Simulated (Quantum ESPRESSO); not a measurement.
# Monolayer T-MgI2: surface electronic structure, part 2 of 2

Aim: the bands that angle-resolved photoemission would see on monolayer T-MgI2, and the vacuum level.

Quantum ESPRESSO 7.5; DFT, PBEsol, plane waves, ultrasoft GBRV pseudopotentials, scalar-relativistic (the session's first sound run).

So far, gap on the k-mesh (eV): step 3 (relaxation) 3.64.

## (7) With spin–orbit coupling: self-consistent run

This step: DFT, PBEsol, plane waves, norm-conserving PseudoDojo pseudopotentials, with spin-orbit coupling (Quantum ESPRESSO 7.5).

Spin–orbit coupling splits and shifts levels of heavy atoms, so the bands are solved again with spinors.

scf.in reads:

```
&control
  calculation = 'scf'
  prefix = 'pes'
  outdir = './tmp'
  pseudo_dir = './pp'
  tprnfor = .true.
/
&system
  ibrav = 0
  nat = 3
  ntyp = 2
  ecutwfc = 84.0
  ecutrho = 336.0
  occupations = 'smearing'
  nbnd = 40
  smearing = 'fd'
  degauss = 0.00147
  noncolin = .true.
  lspinorb = .true.
/
&electrons
  conv_thr = 1.8e-08
  mixing_beta = 0.3
  electron_maxstep = 120
  mixing_mode = 'local-TF'
/
ATOMIC_SPECIES
I 126.9045 I.upf
Mg 24.3050 Mg.upf
CELL_PARAMETERS angstrom
 4.139999900 0.000000000 0.000000000
 -2.069999950 3.585343410 0.000000000
 0.000000000 0.000000000 18.439998380
ATOMIC_POSITIONS crystal
I 0.333333330 0.666666670 0.589731250
Mg 0.000000000 0.000000000 0.500000000
I 0.666666670 0.333333330 0.410268750
K_POINTS automatic
6 6 1 0 0 0
```

Started as:

```
$ OMP_NUM_THREADS=1 mpirun -n 4 pw.x -nk 4 -in scf.in > scf.out
```

Run time: 87 s. Hardware: 4 MPI ranks of Arm Neoverse V2, shared host.

Numbers from this step:

```yaml
free_energy: -2322.1720 eV
fermi_energy: -1.559 eV
gap_on_the_k_mesh: 3.285 eV
```

## (8) With spin–orbit coupling: planar potential

pp.in reads:

```
&inputpp
  prefix = 'pes'
  outdir = './tmp'
  filplot = 'v.dat'
  plot_num = 11
/
```

average.in reads:

```
1
v.dat
1.0
400
3
3.779
```

Started as:

```
$ OMP_NUM_THREADS=1 pp.x -in pp.in > pp.out
$ OMP_NUM_THREADS=1 average.x < average.in > average.out
```

Run time: 1.6 s. Hardware: 1 MPI rank.

Numbers from this step:

```
ionisation potential, upper face                                    : 6.046 eV
upper vacuum level less the lowest empty level (Kohn–Sham affinity) : 2.761 eV
ionisation potential, lower face                                    : 6.046 eV
```

From the valence-band maximum. The planar mean, electrostatic potential by z:

z (Å), planar mean, electrostatic potential (eV) and a bar from the least value:
```
      0.0       6.05 ##############################
      0.5       6.05 ##############################
      1.0       6.05 ##############################
      1.5       6.05 ##############################
      2.0       6.05 ##############################
      2.5       6.05 ##############################
      3.0       6.05 ##############################
      3.5       6.05 ##############################
      4.0       6.04 ##############################
      4.5       6.04 ##############################
      5.0       6.02 ##############################
      5.5       5.93 ##############################
      6.0       5.54 #############################
      6.5       3.80 #########################
      7.0      -2.21 #############
      7.5      -8.56 
      8.0      -5.57 ######
      8.5      -0.99 ################
      9.0      -3.74 ##########
      9.5      -3.15 ###########
     10.0      -1.16 ###############
     10.5      -6.31 #####
     11.0      -8.23 #
     11.5      -1.23 ###############
     12.0       4.15 ##########################
     12.5       5.62 #############################
     13.0       5.95 ##############################
     13.5       6.03 ##############################
     14.0       6.04 ##############################
     14.5       6.04 ##############################
     15.0       6.05 ##############################
     15.5       6.05 ##############################
     16.0       6.05 ##############################
     16.5       6.05 ##############################
     17.0       6.05 ##############################
     17.5       6.05 ##############################
     18.0       6.05 ##############################
```

## (9) With spin–orbit coupling

The bands are solved at chosen points on the fixed potential.

bands.in reads:

```
&control
  calculation = 'bands'
  prefix = 'pes'
  outdir = './tmp'
  pseudo_dir = './pp'
  verbosity = 'high'
/
&system
  ibrav = 0
  nat = 3
  ntyp = 2
  ecutwfc = 84.0
  ecutrho = 336.0
  occupations = 'smearing'
  nbnd = 40
  smearing = 'fd'
  degauss = 0.00147
  noncolin = .true.
  lspinorb = .true.
/
&electrons
  conv_thr = 1.8e-08
  mixing_beta = 0.3
  electron_maxstep = 120
  mixing_mode = 'local-TF'
  diago_full_acc = .true.
/
ATOMIC_SPECIES
I 126.9045 I.upf
Mg 24.3050 Mg.upf
CELL_PARAMETERS angstrom
 4.139999900 0.000000000 0.000000000
 -2.069999950 3.585343410 0.000000000
 0.000000000 0.000000000 18.439998380
ATOMIC_POSITIONS crystal
I 0.333333330 0.666666670 0.589731250
Mg 0.000000000 0.000000000 0.500000000
I 0.666666670 0.333333330 0.410268750
K_POINTS crystal
61
 0.33333333 0.33333333 0.00000000 1
 0.31666667 0.31666667 0.00000000 1
 0.30000000 0.30000000 0.00000000 1
 0.28333333 0.28333333 0.00000000 1
 0.26666667 0.26666667 0.00000000 1
 0.25000000 0.25000000 0.00000000 1
 ! [... 53 more points ...]
 0.34166667 0.31666667 0.00000000 1
 0.33333333 0.33333333 0.00000000 1
```

Started as:

```
$ OMP_NUM_THREADS=1 mpirun -n 4 pw.x -nk 4 -in bands.in > bands.out
```

Elapsed: 6.8 min, on 4 MPI ranks; 27 min of CPU time.

Numbers from this step:

- gap on the path: 3.285 eV
- least direct gap on the path: 3.726 eV
- valence top on path: 5.00e-4 eV

The electronic bands at the labelled points (eV, zero at the valence-band maximum; v1 is the highest filled band, c1 the lowest empty one):

```
  point     v4     v3     v2     v1
      K  -1.16  -1.16  -1.00  -1.00
halfway  -1.03  -1.03  -0.57  -0.57
      Γ  -0.31  -0.31   0.00   0.00
halfway  -0.91  -0.91  -0.38  -0.38
      M  -1.31  -1.31  -0.60  -0.60
halfway  -1.24  -1.24  -0.84  -0.84
      K  -1.16  -1.16  -1.00  -1.00
```

## (10) Results

```json
{"ionisation potential": "6.42 eV", "electron affinity (Kohn–Sham)": "2.79 eV"}
```

What this shows: The valence top of monolayer T-MgI2 lies 6.42 eV below the vacuum and the lowest empty level 2.79 eV without spin–orbit coupling (6.05 and 2.76 eV with it). The gap on the path is indirect, from Γ to M. The scalar-relativistic gap is 0.23 eV wider than in the crystal as given, the usual direction, since the bands that disperse along the stacking narrow in few sheets; relaxation of the sheet may add to it. The in-plane lattice is the parent's, not this functional's own, and band edges are sensitive to such strain. The affinity uses the Kohn–Sham gap, which is too small, so the true affinity is lower and the true ionisation potential usually higher.

[Logs are printed without paths, hosts, clocks, repeated set-up lines and the standing remarks that a program may print on its own settings, such as how far it seeks lower states.]

[Hosts, paths, dates, database ids (printed as entryN), source tags and the programs' standing remarks are cut or masked in the printed files.]

[Maps of the electrostatic potential energy from the unnamed code leave out the sawtooth potential of an applied field or a dipole correction, so their vacuum need not be flat; work functions include it.]
